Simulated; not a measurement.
# The substitutional impurity N_F in LiNbF6 (R-3) at charge 0, part 2 of 2

How does the lattice of LiNbF6 (R-3) respond to N_F at charge 0, and which states lie at the filling edge? The model is a cell of 64 host atoms with 1 F taken out and 1 N put in.

Plane-wave PAW DFT, PBEsol and r2SCAN; relaxation and single points of a defect supercell.

So far: The starting structure; Relaxation, PBEsol.

**3. Levels and charges at this geometry**

Level of this step: plane-wave PAW DFT, PBEsol; single point of a neutral defect supercell on the structure relaxed with PBEsol.

The relaxed structure is kept and the sampling changed to a 2×2×2 shifted mesh. This run also reports how far each state near the gap is spread.

The sampling is now a 2×2×2 shifted mesh.

q0.point/input.yaml

```yaml
crystal:
  checkpoint: "../q0.relax.run"
  host: checkpoint
basis:
  ecutwfc: 420
  xc_grid: 2
hamiltonian:
  xc: pbesol
kpoints:
  mp_grid: { grid: [2, 2, 2], shift: [0.5, 0.5, 0.5] }
scf:
  occupations: { method: fermi_dirac, width: 0.01 }
  max_iter: 80
output:
  forces: true
  eigenvalues: true
  charged_corrections:
    epsilon: 2.11
    static_epsilon: 6.37
    defect_position: [0.37903, 0.619844, 0.622029]
  eigenstates: { localisation: true }
  populations: true
  band_densities: [{ bands: [v1, v1] }, { bands: [c1, c1] }]
  write_density: true
  write_potential: true
  volumetric_format: npy
checkpoint:
  read: "../q0.relax.run"
  write: "../q0.point.run"
  compress: false
  write_wavefunctions: false
  write_every: 100000
```

On the command line:

```console
> dft run input.yaml --threads 4 --pin off --max-ram 7536MiB --backend cpu --events-out ev --progress --plain --runs-dir out
```

Numbers of over 12 decimals in the logs are rounded to 6 here.

Output:

```text
[...]
crystal.checkpoint: the structure is that of <dir>, a `relax` run, at its step 6: its result, under pbesol at a charge of 0 e; 64 atoms read, 0 with a starting moment; crystal.structure_sha256 for this input is
[...]
Crystal: 64 atoms, lattice volume = 972.017 Å³
Basis set: ecut = 420 eV, 18907 PW (Γ), exchange–correlation on 150×150×150 points (8 copies of the dense FFT grid, shifted against one another)
Bands: 295, of which v1, the nominal top of the filled ones, is band 231 counted from 1 (230 counted from 0)
Symmetry: 1 space group operations
[...]
k-points: 4 of 8 (time reversal used)
[...]
Stability of the state it starts from, as read at its close in the unpolarized treatment: not read negative (Ritz values of 1 − χ₀K, real part plus size of imaginary part, from 1.3 to 3283, by its mixing steps under no symmetry)
[...]
iter 1 solved again at ethr=1.04e-6 eV; its pass at ethr=3.10e-3 eV (dr2=4.78e-3 eV) is discarded
[...]
SCF iter  38: F=-75648.047631 eV  HF=-75648.047631 eV  |F-HF|=4.28e-8  |Δ(HF+E_count)|=   5.27e-9  Δρ=2.99e-6  dr2=8.38e-8  ethr=2.16e-11  ⟨swp⟩=6.0  Hψ=5874  notcnv=0
SCF 1 converged in 38 iterations: F = -75648.047631 eV  dr2 = 8.38e-8
[...]
SCF converged after 38 iterations
Free energy (F): -75648.047631 eV
[...]
Internal energy: -75648.020817 eV  (E = F + TS)
E sigma→0 (E₀):  -75648.034224 eV
Entropy (-TS):   -0.026813 eV (-0.419 meV/atom)
Fermi energy:    1.171028 eV
[...]
--- Forces (eV/Å), atoms counted from 1 ---
  atom   1  Li    -0.00229851    -0.00008272    -0.00033341
  atom   2  Nb     0.00891781     0.00155325    -0.00108835
  [... 9 atoms left out ...]
  atom  12  F     -0.00511866    -0.00518937     0.00245142
  [... 8 atoms left out ...]
  atom  21  F     -0.00423621     0.00097193     0.00246227
  [... 3 atoms left out ...]
  atom  25  Li    -0.00175303    -0.00124381    -0.00439535
  [... 2 atoms left out ...]
  atom  28  F     -0.00114095    -0.00443250    -0.00179970
  atom  29  F     -0.00333120     0.00247841     0.00049384
  atom  30  N     -0.00626437    -0.01402357     0.00671081
  [... 1 atom left out ...]
  atom  32  F      0.00832112    -0.00164656    -0.00536948
  [... 15 atoms left out ...]
  atom  48  F     -0.00093403    -0.00021051    -0.00490558
  [... 6 atoms left out ...]
  atom  55  F     -0.00195871    -0.00225372    -0.00413242
  [... 2 atoms left out ...]
  atom  58  Nb     0.02141134     0.02156527    -0.01050572
  [... 6 atoms left out ...]
  max |Σ_I F_I| component: 1.31e-4 eV/Å
--- Band table (eV) ---
[...]
[... further k-points left out ...]
--- Löwdin populations: 64 sites ---
  site symbol       q [e]
     0     Li      2.2415
     1     Nb     11.0666
  [... 9 atoms left out ...]
    11      F      7.3948
  [... 8 atoms left out ...]
    20      F      7.4000
  [... 3 atoms left out ...]
    24     Li      2.2661
  [... 2 atoms left out ...]
    27      F      7.4009
    28      F      7.4018
    29      N      5.2678
  [... 1 atom left out ...]
    31      F      7.4012
  [... 15 atoms left out ...]
    47      F      7.3994
  [... 6 atoms left out ...]
    54      F      7.3958
  [... 2 atoms left out ...]
    57     Nb     11.2055
  [... 6 atoms left out ...]
  spilling = 0.004311 (of n_electrons = 462.000000)
--- Band densities, each state counted as filled ---
  window                                       electrons  max residual (eV)  cut levels
  bands: [v1, v1]                               2.000000             6.6e-9           0
  bands: [c1, c1]                               2.000000             6.8e-9           0
```

The job ended after 2.6 min (4 threads of Arm Neoverse V2, shared host; peak memory 4.9 GiB; 10 min of CPU time).

In the SCF lines HF is the Harris–Foulkes energy and dr2 the Hartree energy of the density residual, in eV; the loop may stop once dr2 is under the threshold and the program's other checks hold. Hψ counts applications of the Hamiltonian.

Under PBEsol at a 2×2×2 shifted mesh the largest force component on this structure is 0.02 eV/Å.

From eigenstates.tsv, first k-point; energies on the run's zero. The participation number counts the atoms that a state is spread over, of 64; bands count from 0.

```csv
spin,band,energy (eV),occupation,participation,largest share on,share
both,226,-1.075,2.00,19.5,F62,0.06
both,227,-1.070,2.00,23.2,F60,0.06
both,228,-1.065,2.00,22.6,F4,0.06
both,229,0.694,2.00,2.0,N30,0.69
both,230,1.174,0.84,1.7,N30,0.76
both,231,1.176,0.75,1.7,N30,0.76
both,232,4.434,0.00,11.0,Nb2,0.21
both,233,4.443,0.00,10.4,Nb2,0.21
both,234,4.444,0.00,13.2,Nb2,0.17
both,235,4.455,0.00,12.7,Nb2,0.19
both,236,4.456,0.00,8.4,Nb2,0.30
```

Löwdin populations of the atoms near the centre, and their excess over far atoms of the same element, which can also hold differences between inequivalent host sites (the log counts sites from 0):

```csv
atom,distance from the centre (Å),electrons,excess
N30,0.04,5.268,-
Nb58,1.98,11.206,0.139
Li25,2.12,2.266,0.024
F55,2.66,7.396,-0.010
F12,2.71,7.395,-0.011
F48,2.71,7.399,-0.007
F21,2.72,7.400,-0.006
F28,2.88,7.401,-0.005
```

Valence density in the ac plane at fractional y = 0.620, through the centre, with atoms of F and N within 0.45 Å of it. It is the smooth field of the valence electrons, not physical close to the nuclei.

Ten steps, logarithmic in the rise over the least value, from '_' (0 e/Å³) to '@' (11 e/Å³), each cell a mean:
```
::--==--::______..--====--::::::::----::..______::--==--::::::
--++##%%**--..__..==##%%**==::::--**####==::__..::++####++--::
::==##@@@@**--....--##@@@@##--::--**%%@@%%==..__::++@@@@%%++::
..::==##%%##==..__..==##%%##==::..--**%%%%++::....::**%%%%**--
..__..::====::..____..--====--..__..::==++==::..____::======::
________......................__________......________........
________________..::----::..____________________..::--::..____
________________::==++**++::..__________________::++##**==..__
________________..--**####++::__________________::++@@@@%%==..
__________________::==**##**==..________________..--##@@%%**--
..__________________::==++++--::..________________..--++**++--
......____________....::::----::......____________....::----::
::------::______..::----::::::::----==--..______::--==--::::::
--==####**--..__..==**##**==::::--**####++::__..::++####++--::
::==##@@@@**--....--##@@@@##--::--++%%@@%%==..__::++@@@@%%++::
..::==##%%##==..__..==%%@@##==::..--**%%%%++::....::**%%%%**--
..__..--====--..____..--++++--..__..::--==--::..____::======::
________......________........__________......________........
________________..::--::..____________________..::----::..____
________________..--**##++--__________________..--++##**==..__
________________..--##@@@@**::__________________::**@@@@##==..
__________________..++%%@@##==..________________..--##@@%%++::
..__________________::==++++==::__________________..--++++==::
......____________......::--::::....______________....::::--::
```
Columns run along a (11.1 Å), rows up along c (11.1 Å). Atoms in or near the plane, at fractional coordinates: F at (0.38, 0.38), F at (0.38, 0.12), F at (0.12, 0.38), F at (0.38, 0.88), N at (0.38, 0.62), F at (0.12, 0.88), F at (0.88, 0.38), F at (0.88, 0.13), F at (0.62, 0.38), F at (0.88, 0.88), F at (0.88, 0.62), F at (0.62, 0.88).

Electrostatic potential energy in the ac plane at fractional y = 0.620, through the centre, with atoms of F and N within 0.45 Å of it. With pseudopotentials it is smooth inside the atoms' cores, unlike the true potential.

Values in eV, 13 rows by 16 columns, each cell a mean:
```
 -3 -12   2   8   7  -9  -7  -6  -2  -9   3   8   7  -8  -7  -6
  0 -26 -32   4   7 -20 -36  -4   1 -27 -32   4   7 -20 -36  -4
  7   6   0   6   7   6  -1   5   7   5  -3   5   6   5  -2   5
  8   8   8   8   6   2   6   8   8   8   8   8   7   3   7   8
  8   8   8   8   4 -29 -29   3   8   8   8   8   7 -25 -27   5
  7   8   8   8   7  -3 -22  -3   7   8   8   8   8  -1 -21  -2
  2   6   8   8   8   5   0  -2   3   5   8   8   8   4  -1  -5
 -3 -29 -16   7   7 -22 -22  -3  -2 -30 -17   7   7 -24 -24  -4
  5  -8 -24   2   6  -5 -27  -3   5  -7 -23   3   6  -4 -25  -2
  8   8   8   8   7   6   7   8   8   8   8   8   7   6   7   8
  8   8   8   8   7 -12  -5   8   8   8   8   8   6 -14  -5   8
  8   8   8   8   8 -15 -36  -1   8   8   8   8   7 -17 -35   1
  5   8   8   8   8   5  -4  -1   5   8   8   8   8   5  -4  -1
```
Columns run along a (11.1 Å; values clipped at the 3rd and 97th percentile), rows up along c (11.1 Å). Atoms in or near the plane, at fractional coordinates: F at (0.38, 0.38), F at (0.38, 0.12), F at (0.12, 0.38), F at (0.38, 0.88), N at (0.38, 0.62), F at (0.12, 0.88), F at (0.88, 0.38), F at (0.88, 0.13), F at (0.62, 0.38), F at (0.88, 0.88), F at (0.88, 0.62), F at (0.62, 0.88).

**4. Levels and charges at this geometry, r2SCAN**

r2SCAN on the same structure is run to see how far the result rests on the functional, though not on the errors that semilocal functionals share; the sampling changes too, to one point at (¼, ¼, ¼), so differences hold both changes. This run also reports how far each state near the gap is spread.

The sampling is now one point at (¼, ¼, ¼).

q0.r2scan/input.yaml, as its differences from q0.point/input.yaml of step 3:

```diff
@@ -4,8 +4,8 @@
 basis:
-  ecutwfc: 420
+  ecutwfc: 500
   xc_grid: 2
 hamiltonian:
-  xc: pbesol
+  xc: r2scan
 kpoints:
-  mp_grid: { grid: [2, 2, 2], shift: [0.5, 0.5, 0.5] }
+  mp_grid: { grid: [1, 1, 1], shift: [0.25, 0.25, 0.25] }
 scf:
@@ -26,5 +26,5 @@
   volumetric_format: npy
+  elf: true
 checkpoint:
-  read: "../q0.relax.run"
-  write: "../q0.point.run"
+  write: "../q0.r2scan.run"
   compress: false
```

Output:

```text
[...]
Crystal: 64 atoms, lattice volume = 972.017 Å³
Basis set: ecut = 500 eV, 24693 PW (Γ), exchange–correlation on 180×180×180 points (8 copies of the dense FFT grid, shifted against one another)
Bands: 295, of which v1, the nominal top of the filled ones, is band 231 counted from 1 (230 counted from 0)
Symmetry: 1 space group operations
[...]
k-points: 1
[...]
SCF iter   1: F=—  HF=-76663.476124 eV  |F-HF|=—  |Δ(HF+E_count)|=         —  Δρ=1.99e-2  dr2=3.48e0  dr2_τ=2.51e0  ethr=1.77e-3  ⟨swp⟩=7.0  Hψ=1010  notcnv=0  defer=39
[...]
SCF iter  56: F=-76663.437643 eV  HF=-76663.437643 eV  |F-HF|=5.21e-8  |Δ(HF+E_count)|=   4.89e-9  Δρ=2.85e-6  dr2=9.02e-8  dr2_τ=1.84e-9  ethr=2.16e-11  ⟨swp⟩=13.0  Hψ=1757  notcnv=0
SCF 1 converged in 56 iterations: F = -76663.437643 eV  dr2 = 9.02e-8
[...]
SCF converged after 56 iterations
Free energy (F): -76663.437643 eV
[...]
[... 2 atoms left out ...]
  atom  58  Nb     0.05051420     0.04070457    -0.04188875
  [... 6 atoms left out ...]
  max |Σ_I F_I| component: 5.58e-3 eV/Å
--- Band table (eV) ---
[...]
--- Löwdin populations: 64 sites ---
  site symbol       q [e]
     0     Li      2.2274
     1     Nb     10.9103
[...]
11      F      7.4259
[...]
20      F      7.4351
[...]
24     Li      2.2506
[...]
27      F      7.4324
    28      F      7.4333
    29      N      5.2784
  [... 1 atom left out ...]
    31      F      7.4326
  [... 15 atoms left out ...]
    47      F      7.4343
  [... 6 atoms left out ...]
    54      F      7.4267
  [... 2 atoms left out ...]
    57     Nb     11.0588
  [... 6 atoms left out ...]
  spilling = 0.004097 (of n_electrons = 462.000000)
--- Band densities, each state counted as filled ---
  window                                       electrons  max residual (eV)  cut levels
  bands: [v1, v1]                               2.000000             2.1e-9           0
  bands: [c1, c1]                               2.000000             2.0e-9           0
[key lines of the parts left out:]
Fermi energy:    0.960017 eV
```

It took 1.7 min on 4 threads; peak memory 2.5 GiB; 6.8 min of CPU time.

Under r2SCAN at one point at (¼, ¼, ¼) the largest force component on this structure is 0.14 eV/Å, so it isn't at rest in these settings.

Valence density in the ac plane at fractional y = 0.620, through the centre, with atoms of F and N within 0.45 Å of it. It is the smooth field of the valence electrons, not physical close to the nuclei.

Ten steps, logarithmic in the rise over the least value, from '0' (0 e/Å³) to '9' (11 e/Å³), each cell a mean:
```
2343200013443222233210002343222
3578631014786422367742012577532
2479963113799732368984102599852
1247874101478742136886211268863
1012442100134431012454210024442
0000111111111110000011100001111
0000000012332100000000001232100
0000000024565210000000002576410
0000000013677520000000002599841
0000000002467631000000001379863
1000000000245532000000000135653
1110000000122332111000000112332
2333200012332222334310002343222
3477631014676422367752012577532
2479963113799732258984102599852
1247874101489742136885210268863
1013443100135531002343210024442
0000111000011110000011100001111
0000000012321000000000012332100
0000000013675300000000013576410
0000000013799620000000002699741
0000000001589741000000001379852
1000000000245542000000000135542
1110000001112322110000000112232
```
Columns run along a (11.1 Å), rows up along c (11.1 Å). Atoms in or near the plane, at fractional coordinates: F at (0.38, 0.38), F at (0.38, 0.12), F at (0.12, 0.38), F at (0.38, 0.88), N at (0.38, 0.62), F at (0.12, 0.88), F at (0.88, 0.38), F at (0.88, 0.13), F at (0.62, 0.38), F at (0.88, 0.88), F at (0.88, 0.62), F at (0.62, 0.88).

**5. Results**

```yaml
charge: 0
total_moment: none, the run has no spin polarisation
energy_over_the_lowest_state_of_this_charge_uncorrected: 1.28 eV
energy_gained_in_the_first_finished_relaxation_of_this_state_as_set_up: 1.19 eV, from the randomly displaced start
largest_displacement_from_the_ideal_sites_pbesol: 0.13 Å
neighbours_of_n30_pbesol: Nb 2.02, Li 2.08, F 2.69, F 2.73, F 2.74, F 2.75 Å
move_of_n30_off_its_site: 0.04 Å
states_at_the_filling_edge_pbesol_2x2x2_shifted_mesh: filled in part
states_at_the_filling_edge_r2scan_one_point_at: filled in part
```

At charge 0 the cell relaxes by 1.19 eV from its start (a figure that depends in part on that start) in its first finished relaxation; after the last one (PBEsol) atoms stand up to 0.13 Å from the ideal sites. Another run of this charge, with another spin or start, lies 1.28 eV lower under PBEsol at a 2×2×2 shifted mesh, so this is not the ground state. The energy fell by 1.186 eV from the randomly displaced start; against the sites as typed, F35 ends farthest off, by 0.13 Å, once the mean shift is taken out. Under PBEsol at a 2×2×2 shifted mesh, some levels at the filling edge are filled in part, under a smearing of 0.01 eV. Under r2SCAN at one point at (¼, ¼, ¼), some levels at the filling edge are filled in part, under a smearing of 0.01 eV. What this leaves open (PBEsol results): PBEsol makes the gap too small and tends to spread out bound carriers.

[Logs are printed without paths, hosts, clocks, repeated set-up lines and the standing remarks that a program may print on its own settings, such as how far it seeks lower states.]

[Hosts, paths, dates, database ids (printed as entryN), source tags and the programs' standing remarks are cut or masked in the printed files.]

[A defect's name tells the site on which it was built; relaxed atoms can leave that site.]

[For some hosts the program warned that the k-mesh of the response run may be too coarse for force constants and the static dielectric constant; such warnings are not shown here.]
